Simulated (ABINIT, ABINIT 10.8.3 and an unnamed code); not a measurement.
## Excitons of MgO2 (R-3m): kernels and approximations

Aim: follow the lowest exciton of MgO2 (R-3m) as the mesh is refined.

Main program and level: ABINIT 10.8.3 and the unnamed code; LDA and many-body steps on it, plane waves.

**1. Set-up**

Symmetry: R-3m, No. 166, trigonal system. Conventional cell: a = 3.210 Å, b = 3.210 Å, c = 10.482 Å, α = 90.00°, β = 90.00°, γ = 120.00°. Nearest to Mg lie 6 O at 2.11 Å. Nearest to O lie 1 O at 1.49 Å and 3 Mg at 2.11 Å. Farther neighbours and most contacts between anions are not listed.

The cell and positions are those that the Materials Project relaxed with its own functionals (PBE, PBE+U or r2SCAN), kept fixed.

**2. Empty states on the mesh, 4×4×4 mesh, 43 bands**

This step: ABINIT 10.8.3; DFT, LDA, plane waves, norm-conserving pseudopotentials.

The sums over transitions need many empty states on a uniform mesh; this step solves for them.

Input file run.abi:

```
acell 3*1.0 Angstrom
rprim 
  1.604761016024 0.926509204586 3.493978874900
  -1.604761016024 0.926509204586 3.493978874900
  0.000000000000 -1.853018409173 3.493978874900
ntypat 2
znucl 12 8
natom 3
typat 1 2 2
xred 
  0.000000000000 0.000000000000 0.000000000000
  0.428786000000 0.428786000000 0.428786000000
  0.571214000000 0.571214000000 0.571214000000
pp_dirpath "pseudos"
pseudos "Mg.upf, O.upf"
ecut 38
ngkpt 4 4 4
nshiftk 1
shiftk 0 0 0
kptopt 1
chksymbreak 0
iscf -2
irdden 1
istwfk *1
nband 43
nbdbuf 4
tolwfr 1e-09
nstep 60
prtvol 0
indata_prefix "in"
outdata_prefix "out"
tmpdata_prefix "tmp"
```

Command:

```sh
OMP_NUM_THREADS=1 mpirun -n 4 abinit run.abi > log
```

Numbers of over 12 decimals in the logs are rounded to 6 here.

The log of the run:

```text
.Version 10.8.3 of ABINIT. v10.8.2 released Aug 2026.

 Symmetries : space group R-3 m (#166); Bravais hR (rhombohedral)
[... echo of the input left out ...]
== DATASET  1 ==================================================================
-   mpi_nproc: 4, omp_nthreads: 1 (-1 if OMP is not activated)

--- !DatasetInfo
iteration_state: {dtset: 1, }
dimensions: {natom: 3, nkpt: 13, mband: 43, nsppol: 1, nspinor: 1, nspden: 1, mpw: 2370, }
cutoff_energies: {ecut:  38.0, pawecutdg:  -1.0, }
[...]
1.16703    1.32797    1.32797    1.34022    1.39726    1.39726    1.54300    1.63012
   1.73066    1.73066    1.77524    1.77524    1.81027    1.86467    1.86467    1.91219
   1.96125    1.96587    2.21902
 prteigrs : prtvol=0 or 1, do not print more k-points.

== END DATASET(S) ==============================================================
================================================================================

 -outvars: echo values of variables after computation  --------
            nband          43
             nkpt          13
          spgroup         166
 [... the other variables as echoed above ...]

 Calculation completed.
```

Wall time 13 s (4 MPI ranks of Intel Xeon Platinum 8223CL at 3.00GHz (Skylake/Cascade Lake), shared host); peak memory 0.32 GiB.

Numbers from this step:

* gap: 2.137 eV
* k of the valence top: 0.5, 0.5, 0.5
* k of the conduction bottom: 0.5, 0.5, 0.5
* least direct gap: 2.137 eV
* k points computed: 13
* lowest point of the top converged band, above the valence top: 46.09 eV

On this mesh the gap is 2.137 eV.

The density comes from a self-consistent run that is not shown.

**3. Screening, 4×4×4 mesh, 39 bands, screening to 119.7 eV**

The RPA dielectric matrix is built and inverted for each q.

This step: RPA screening on LDA, plane waves, norm-conserving pseudopotentials.

run.abi: that of step 2 with these lines changed.

```diff
@@ -21,10 +21,11 @@
 chksymbreak 0
-iscf -2
-irdden 1
 istwfk *1
-nband 43
-nbdbuf 4
-tolwfr 1e-09
-nstep 60
-prtvol 0
+occopt 1
+irdwfk 1
+optdriver 3
+nband 39
+ecuteps 4.4
+inclvkb 2
+awtr 1
+symchi 1
 indata_prefix "in"
```

The log of the run:

```text
.Version 10.8.3 of ABINIT. v10.8.2 released Aug 2026.

 Symmetries : space group R-3 m (#166); Bravais hR (rhombohedral)
[... echo of the input left out ...]
== DATASET  1 ==================================================================
-   mpi_nproc: 4, omp_nthreads: 1 (-1 if OMP is not activated)

--- !DatasetInfo
iteration_state: {dtset: 1, }
dimensions: {natom: 3, nkpt: 13, mband: 39, nsppol: 1, nspinor: 1, nspden: 1, mpw: 2370, }
cutoff_energies: {ecut:  38.0, pawecutdg:  -1.0, }
[...]
--------------------------------------------------------------------------------
[... chi0 elements left out ...]
 For q-point:  0.000010 0.000020 0.000030
  dielectric constant =   3.5317
  dielectric constant without local fields =   3.8634

  Average fulfillment of the sum rule on Im[epsilon] for q-point    1 :     31.75  [%]
[... wings left out ...]
  q-point number  2        q = ( 0.250000, 0.000000, 0.000000) [r.l.u.]
--------------------------------------------------------------------------------
[... chi0 elements left out ...]
  Average fulfillment of the sum rule on Im[epsilon] for q-point    2 :     47.21  [%]

 [... 11 further q-points ...]
```

The job ended after 25 s (4 MPI ranks; peak memory 0.63 GiB; 98 s of CPU time).

Numbers from this step:

* ε∞ with local fields, on this mesh, along the program's q direction: 3.532
* the same without local fields: 3.863
* plasma frequency: 31.20 eV
* plane waves in the screening matrix: 97

Local fields lower ε∞ by 9 %. On a Γ-centred mesh this coarse the value itself is usually too large, while a short band sum pulls it down.

**4. Self-energy, 4×4×4 mesh, 39 bands, screening to 119.7 eV**

The self-energy is evaluated for the states that the input lists, and the levels follow from it, in one-shot runs by the linearised quasiparticle equation.

This step: G0W0 on LDA, plane waves, norm-conserving pseudopotentials.

run.abi: that of step 3 with these lines changed.

```diff
@@ -24,8 +24,17 @@
 irdwfk 1
-optdriver 3
+optdriver 4
 nband 39
+gwcalctyp 0
+ecutsigx 38
+symsigma 1
+nkptgw 2
+kptgw 
+  0.5000000000 0.5000000000 0.5000000000
+  0.0000000000 0.0000000000 0.0000000000
+bdgw 
+  10 13
+  10 13
 ecuteps 4.4
-inclvkb 2
-awtr 1
-symchi 1
+irdscr 1
+ppmodel 1
 indata_prefix "in"
```

The log of the run:

```text
.Version 10.8.3 of ABINIT. v10.8.2 released Aug 2026.

 Symmetries : space group R-3 m (#166); Bravais hR (rhombohedral)
[... echo of the input left out ...]
== DATASET  1 ==================================================================
-   mpi_nproc: 4, omp_nthreads: 1 (-1 if OMP is not activated)

--- !DatasetInfo
iteration_state: {dtset: 1, }
dimensions: {natom: 3, nkpt: 13, mband: 39, nsppol: 1, nspinor: 1, nspden: 1, mpw: 2370, }
cutoff_energies: {ecut:  38.0, pawecutdg:  -1.0, }
[...]
Band     E0 <VxcDFT>   SigX SigC(E0)      Z dSigC/dE  Sig(E)    E-E0       E
[...]
12   7.566 -11.433  -6.289  -3.408   0.854  -0.171  -9.950   1.483   9.048
       13   7.794 -20.079 -12.512  -4.073   0.787  -0.271 -17.330   2.749  10.543

== END DATASET(S) ==============================================================
================================================================================

 -outvars: echo values of variables after computation  --------
           etotal      0.0000000000E+00
            nband          39
             nkpt          13
          spgroup         166
 [... the other variables as echoed above ...]

 Calculation completed.
```

Wall time 4.8 s (4 MPI ranks); peak memory 0.71 GiB.

Numbers from this step:

```yaml
g0w0_gap_on_the_points_computed: 5.047 eV
starting_gap_on_the_mesh: 2.137 eV
k_of_the_valence_top: 0.5, 0.5, 0.5
k_of_the_conduction_bottom: 0.5, 0.5, 0.5
least_direct_g0w0_gap_on_the_computed_points: 5.047 eV
```

The gap on the mesh goes from 2.14 eV to 5.05 eV, a correction of +2.91 eV.

The gap opens by 2.910 eV; the next steps shift the empty bands rigidly by 2.910 eV.

**5. Excitons**

Light makes an electron and a hole together. The Bethe-Salpeter equation adds their screened attraction and their exchange, in a window of bands around the gap.

This step: Bethe-Salpeter equation on LDA with a scissors shift, plane waves, norm-conserving pseudopotentials.

run.abi: that of step 4 with these lines changed.

```diff
@@ -24,17 +24,17 @@
 irdwfk 1
-optdriver 4
-nband 39
-gwcalctyp 0
-ecutsigx 38
-symsigma 1
-nkptgw 2
-kptgw 
-  0.5000000000 0.5000000000 0.5000000000
-  0.0000000000 0.0000000000 0.0000000000
-bdgw 
-  10 13
-  10 13
-ecuteps 4.4
+optdriver 99
+bs_calctype 1
+mbpt_sciss 2.910 eV
+bs_loband 7
+nband 13
+bs_exchange_term 1
+bs_coulomb_term 11
+bs_coupling 0
+bs_algorithm 1
+bs_freq_mesh 0 11 0.1 eV
+zcut 0.15 eV
+ecuteps 4
+ecutwfn 19
+inclvkb 2
 irdscr 1
-ppmodel 1
 indata_prefix "in"
```

The log of the run:

```text
.Version 10.8.3 of ABINIT. v10.8.2 released Aug 2026.

 Symmetries : space group R-3 m (#166); Bravais hR (rhombohedral)
[... echo of the input left out ...]
== DATASET  1 ==================================================================
-   mpi_nproc: 4, omp_nthreads: 1 (-1 if OMP is not activated)

--- !DatasetInfo
iteration_state: {dtset: 1, }
dimensions: {natom: 3, nkpt: 13, mband: 13, nsppol: 1, nspinor: 1, nspden: 1, mpw: 844, }
cutoff_energies: {ecut:  19.0, pawecutdg:  -1.0, }
electrons: {nelect:   2.20000000E+01, charge:   0.00000000E+00, occopt:   1.00000000E+00, tsmear:   1.00000000E-02, }

 Exciton: Calculation of dielectric properties by solving the Bethe-Salpeter equation
 in frequency domain and reciprocal space on a transitions basis set.
 Based on a program developed by L. Reining, V. Olevano, F. Sottile,
 S. Albrecht, and G. Onida. Incorporated in ABINIT by M. Giantomassi.

.Using double precision arithmetic ; gwpc =  8

[... cell and pseudopotentials left out ...]
--------------------------------------------------------------------------------

 ==== K-mesh for the wavefunctions ====
 Number of points in the irreducible wedge :    13
[... list of points left out ...]
 Together with 12 symmetry operations and time-reversal symmetry
 yields    64 points in the full Brillouin Zone.

 ==== Q-mesh for the screening function ====
 Number of points in the irreducible wedge :    13
[... list of points left out ...]
 Together with 12 symmetry operations and time-reversal symmetry
 yields    64 points in the full Brillouin Zone.

 vcoul_init : cutoff-mode = AUXILIARY_FUNCTION
 q-points for optical limit:   1
     1)      0.000010    0.000020    0.000030
 setmesh: FFT mesh size selected  =    24x   24x   24
          total number of points  =        13824

 ==== Fundamental parameters for the solution of the Bethe-Salpeter equation: ====
 Algorithm: Direct diagonalization.
 Dimension of the v, W matrices,  npweps  = 89
 Cutoff for the wavefunctions,    npwwfn  = 811
 Number of k-points in the IBZ,   nkibz   = 13
 Highest empty band included,     nband   = 13
 === Spin UP ===
 Number of resonant transitions          640
 Lowest occupied state                   7
 Highest occupied state                  11
 Lowest unoccupied state                 12
 Highest unoccupied state                13
 Minimum frequency [eV]           Emin    =   0.00
 Maximum frequency [eV]           Emax    =  11.00
 Frequency step [eV]              dE      =   0.10
 Lorentzian broadening [eV]       eta     =   0.15
 RPA L0 with KS energies and KS wavefunctions
 Scissors operator energy [eV] =          2.91
 Local fields effects (v term) included
 Excitonic effects (W term) included
 Full W_GG' included
 W is read from an external SCR file
 Resonant-only calculation (Hermitian case)

 Calculating epsilon_Macro(q-->0,w), along the following directions:
 q = (  0.808042  0.000000  0.000000) [r.l.u.]
 q = (  0.000000  0.808042  0.000000) [r.l.u.]
 q = (  0.000000  0.000000  0.808042) [r.l.u.]
 q = (  0.482647 -0.482647  0.000000) [r.l.u.]
 q = (  0.278656  0.278656 -0.557312) [r.l.u.]
 q = (  1.050846  1.050846  1.050846) [r.l.u.]
 Number of electrons calculated from density =   21.9421; Expected =   22.0000
 average of density, n =  0.104316
 r_s =    1.3178
 omega_plasma =   31.1552 [eV]

. Writing resonant excitonic Hamiltonian on file out_BSR; file size=   0.00 [Gb].
 Direct diagonalization of the resonant excitonic Hamiltonian, Matrix size= 640
. Using LAPACK sequential version.
 Excitonic eigenvalues in eV up to n=   32
   3.96608   3.97111   4.56434   4.57229   4.97824   4.97891   4.98901   5.00378
   5.17148   5.17751   5.29862   5.30372   5.43716   5.44203   5.49036   5.66826
   5.67258   5.81365   5.83155   5.85849   5.86860   5.92029   5.93956   5.97321
   5.99542   6.02931   6.05159   6.05207   6.07587   6.08919   6.09803   6.10518

 First excitonic eigenvalue=    3.97 [eV]
 Last  excitonic eigenvalue=   17.93 [eV]

 GW  direct gap       5.05  0.00 [eV]
 EXC direct gap       3.97  0.00 [eV]
 EXC binding energy   1.08  0.00 [eV]

 Excitonic eigenvalues up to the GW energy gap [eV]
  1 (  3.97  0.00)
  2 (  3.97  0.00)
  3 (  4.56  0.00)
  4 (  4.57  0.00)
  5 (  4.98  0.00)
  6 (  4.98  0.00)
  7 (  4.99  0.00)
  8 (  5.00  0.00)

 Macroscopic dielectric function:
 omega [eV] <KS_RPA_nlf>  <GW_RPA_nlf>  <BSE>
   0.0000   2.6040   0.0000   2.0540   0.0000   2.2279   0.0000
   0.1000   2.6049   0.0027   2.0541   0.0004   2.2282   0.0008
   0.2000   2.6076   0.0055   2.0546   0.0009   2.2289   0.0016
   0.3000   2.6122   0.0084   2.0553   0.0013   2.2302   0.0024
   0.4000   2.6187   0.0114   2.0563   0.0017   2.2321   0.0031
   0.5000   2.6272   0.0147   2.0576   0.0022   2.2344   0.0040
   0.6000   2.6380   0.0182   2.0592   0.0026   2.2373   0.0048
   0.7000   2.6512   0.0221   2.0611   0.0031   2.2408   0.0056
   0.8000   2.6671   0.0265   2.0633   0.0035   2.2448   0.0065
   0.9000   2.6860   0.0316   2.0658   0.0040   2.2495   0.0074

 Writing KS-RPA macroscopic dielectric function without local fields to file: out_RPA_NLF_MDF
 Writing GW-RPA macroscopic dielectric function without local fields to file: out_GW_NLF_MDF
 Writing EXC Macroscopic dielectric function to file: out_EXC_MDF

== END DATASET(S) ==============================================================
================================================================================

 -outvars: echo values of variables after computation  --------
           etotal      0.0000000000E+00
            nband          13
             nkpt          13
          spgroup         166
 [... the other variables as echoed above ...]

 Calculation completed.
```

Elapsed: 21 s, on 4 MPI ranks; peak memory 0.39 GiB.

This step gave:

- direct gap of the transition levels: 5.047 eV
- transitions in the window: 640
- first strong exciton (over a fiftieth of the strongest listed): 3.966 eV
- lowest state: 3.966 eV
- binding of the lowest state below the direct gap: 1.081 eV
- Coulomb term of one mesh cell: 0.9198 eV

The binding is 1.2 times the screened Coulomb term of one mesh cell (0.92 eV), so it is not shown settled.

The lowest state lies at 3.966 eV, 1.081 eV under the direct gap.

Lines within 3 meV are set at the lowest of them, and the highest group, which the list may cut short, is left out. Lines of the exciton spectrum (strongest = 100):

| position (eV) | lines merged | oscillator strength, relative |
| --- | --- | --- |
| 3.966 | 1 | 100 |
| 3.971 | 1 | 100 |
| 4.564 | 1 | 0.2 |
| 4.572 | 1 | 0.1 |
| 4.978 | 2 | 36 |
| 4.989 | 1 | 0.2 |
| 5.004 | 1 | 0.0 |
| 5.171 | 1 | 25 |
| 5.178 | 1 | 24 |
| 5.299 | 1 | 0.2 |
| 5.304 | 1 | 0.4 |
| 5.437 | 1 | 0.5 |
| 5.442 | 1 | 0.3 |
| 5.490 | 1 | 0.0 |

The ε₂ has structure finer than the step of the table below, so its rows give means over 0.5 eV, whole bins alone (the curve runs from 0 to 10.9 eV). Peaks (eV: height): BSE 4.00: 1.53, 6.00: 5.46, 7.10: 3.16, 8.60: 1.78, 9.70: 2.29, 10.60: 1.96; no electron-hole interaction 5.00: 1.17, 5.90: 1.18, 7.00: 2.82, 8.40: 4.40, 10.70: 1.95; Kohn-Sham, no shift 2.10: 1.20, 4.10: 2.79, 5.50: 4.38, 8.50: 3.25, 9.20: 3.16, 10.10: 3.21, 10.70: 4.53.

Mean over the three Cartesian directions of q; broadening 0.15 eV; transition window only. Limits: finite bands, cutoff and mesh; coarse k mesh; exciton not shown settled in the k mesh. The ε₂ by photon energy; means over each step:

| photon energy (eV) | BSE | no electron-hole interaction | Kohn-Sham, no shift |
| --- | --- | --- | --- |
| 0.5 | 0.00441 | 0.00246 | 0.0150 |
| 1.0 | 0.00927 | 0.00508 | 0.0379 |
| 1.5 | 0.0153 | 0.00801 | 0.108 |
| 2.0 | 0.0236 | 0.0116 | 0.705 |
| 2.5 | 0.0375 | 0.0162 | 0.471 |
| 3.0 | 0.0692 | 0.0228 | 0.841 |
| 3.5 | 0.239 | 0.0336 | 0.713 |
| 4.0 | 0.991 | 0.0567 | 2.06 |
| 4.5 | 0.300 | 0.153 | 1.74 |
| 5.0 | 0.599 | 0.797 | 1.36 |
| 5.5 | 1.11 | 0.472 | 2.97 |
| 6.0 | 3.80 | 0.841 | 0.690 |
| 6.5 | 2.18 | 0.786 | 0.751 |
| 7.0 | 2.49 | 2.30 | 1.03 |
| 7.5 | 1.79 | 1.47 | 1.42 |
| 8.0 | 0.562 | 1.66 | 1.93 |
| 8.5 | 1.30 | 2.73 | 2.59 |
| 9.0 | 1.51 | 0.572 | 2.62 |
| 9.5 | 1.88 | 0.800 | 2.41 |
| 10.0 | 1.58 | 1.09 | 2.78 |
| 10.5 | 1.60 | 1.57 | 3.12 |

**6. Triplet (no exchange term)**

run.abi: that of step 5 with these lines changed.

```diff
@@ -27,5 +27,5 @@
 mbpt_sciss 2.910 eV
-bs_loband 7
+bs_loband 10
 nband 13
-bs_exchange_term 1
+bs_exchange_term 0
 bs_coulomb_term 11
@@ -33,3 +33,3 @@
 bs_algorithm 1
-bs_freq_mesh 0 11 0.1 eV
+bs_freq_mesh 0 9 0.05 eV
 zcut 0.15 eV
```

The log of the run:

```text
.Version 10.8.3 of ABINIT. v10.8.2 released Aug 2026.

 Symmetries : space group R-3 m (#166); Bravais hR (rhombohedral)
[... echo of the input left out ...]
== DATASET  1 ==================================================================
-   mpi_nproc: 4, omp_nthreads: 1 (-1 if OMP is not activated)

--- !DatasetInfo
iteration_state: {dtset: 1, }
dimensions: {natom: 3, nkpt: 13, mband: 13, nsppol: 1, nspinor: 1, nspden: 1, mpw: 844, }
cutoff_energies: {ecut:  19.0, pawecutdg:  -1.0, }
electrons: {nelect:   2.20000000E+01, charge:   0.00000000E+00, occopt:   1.00000000E+00, tsmear:   1.00000000E-02, }

 Exciton: Calculation of dielectric properties by solving the Bethe-Salpeter equation
 in frequency domain and reciprocal space on a transitions basis set.
 Based on a program developed by L. Reining, V. Olevano, F. Sottile,
 S. Albrecht, and G. Onida. Incorporated in ABINIT by M. Giantomassi.

.Using double precision arithmetic ; gwpc =  8

[... cell and pseudopotentials left out ...]
--------------------------------------------------------------------------------

 ==== K-mesh for the wavefunctions ====
 Number of points in the irreducible wedge :    13
[... list of points left out ...]
 Together with 12 symmetry operations and time-reversal symmetry
 yields    64 points in the full Brillouin Zone.

 ==== Q-mesh for the screening function ====
 Number of points in the irreducible wedge :    13
[... list of points left out ...]
 Together with 12 symmetry operations and time-reversal symmetry
 yields    64 points in the full Brillouin Zone.

 vcoul_init : cutoff-mode = AUXILIARY_FUNCTION
 q-points for optical limit:   1
     1)      0.000010    0.000020    0.000030
 setmesh: FFT mesh size selected  =    24x   24x   24
          total number of points  =        13824

[...]
average of density, n =  0.104316
 r_s =    1.3178
 omega_plasma =   31.1552 [eV]

. Writing resonant excitonic Hamiltonian on file out_BSR; file size=   0.00 [Gb].
 Direct diagonalization of the resonant excitonic Hamiltonian, Matrix size= 256
. Using LAPACK sequential version.
 Excitonic eigenvalues in eV up to n=   32
   3.53770   3.54790   4.39170   4.39538   4.97270   4.97381   4.98953   5.00398
   5.14070   5.14436   5.29048   5.29549   5.43376   5.43793   5.49083   5.64019
   5.64197   5.81698   5.83173   5.85890   5.86908   5.91547   5.92780   5.96748
   5.98452   6.02254   6.04100   6.04875   6.07336   6.08945   6.09690   6.10479

 First excitonic eigenvalue=    3.54 [eV]
 Last  excitonic eigenvalue=   13.27 [eV]

 GW  direct gap       5.05  0.00 [eV]
 EXC direct gap       3.54  0.00 [eV]
 EXC binding energy   1.51  0.00 [eV]

 Excitonic eigenvalues up to the GW energy gap [eV]
  1 (  3.54  0.00)
  2 (  3.55  0.00)
  3 (  4.39  0.00)
[...]
7 (  4.99  0.00)
  8 (  5.00  0.00)

 Macroscopic dielectric function:
 omega [eV] <KS_RPA_nlf>  <GW_RPA_nlf>  <BSE>
   0.0000   1.8283   0.0000   1.4596   0.0000   1.5574   0.0000
   0.0500   1.8285   0.0012   1.4596   0.0002   1.5574   0.0003
   0.1000   1.8292   0.0025   1.4597   0.0003   1.5576   0.0006
[...]
0.4000   1.8416   0.0103   1.4613   0.0013   1.5607   0.0025
   0.4500   1.8452   0.0118   1.4617   0.0014   1.5616   0.0028

 Writing KS-RPA macroscopic dielectric function without local fields to file: out_RPA_NLF_MDF
 Writing GW-RPA macroscopic dielectric function without local fields to file: out_GW_NLF_MDF
 Writing EXC Macroscopic dielectric function to file: out_EXC_MDF

== END DATASET(S) ==============================================================
================================================================================

 -outvars: echo values of variables after computation  --------
           etotal      0.0000000000E+00
            nband          13
             nkpt          13
          spgroup         166
 [... the other variables as echoed above ...]

 Calculation completed.
```

It took 7 s on 4 MPI ranks; peak memory 0.35 GiB; 27 s of CPU time.

The lowest triplet lies at 3.538 eV; without spin-orbit coupling triplets are dark, so no spectrum is read.

(Continued in part 2 of 3.)

[Paths, hosts, dates, memory and timing lines, banners, echoed tables and standing remarks are left out of the program output.]

[Logs are printed without paths, hosts, clocks, repeated set-up lines and the standing remarks that a program may print on its own settings, such as how far it seeks lower states.]

[Runs of the session that timed out or met a known fault of the program may be left out.]

[Hosts, paths, dates, database ids (printed as entryN), source tags and the programs' standing remarks are cut or masked in the printed files.]

[G0W0 gaps are taken among the corrected bands and points alone; a level outside them can change the order at an edge.]

[Where the unnamed code stands beside ABINIT at settings called matched, ABINIT's density can come from a denser mesh and the files from another edition; pairs whose starting gaps differed by over 0.03 eV were left out, so agreement reads better than it is.]
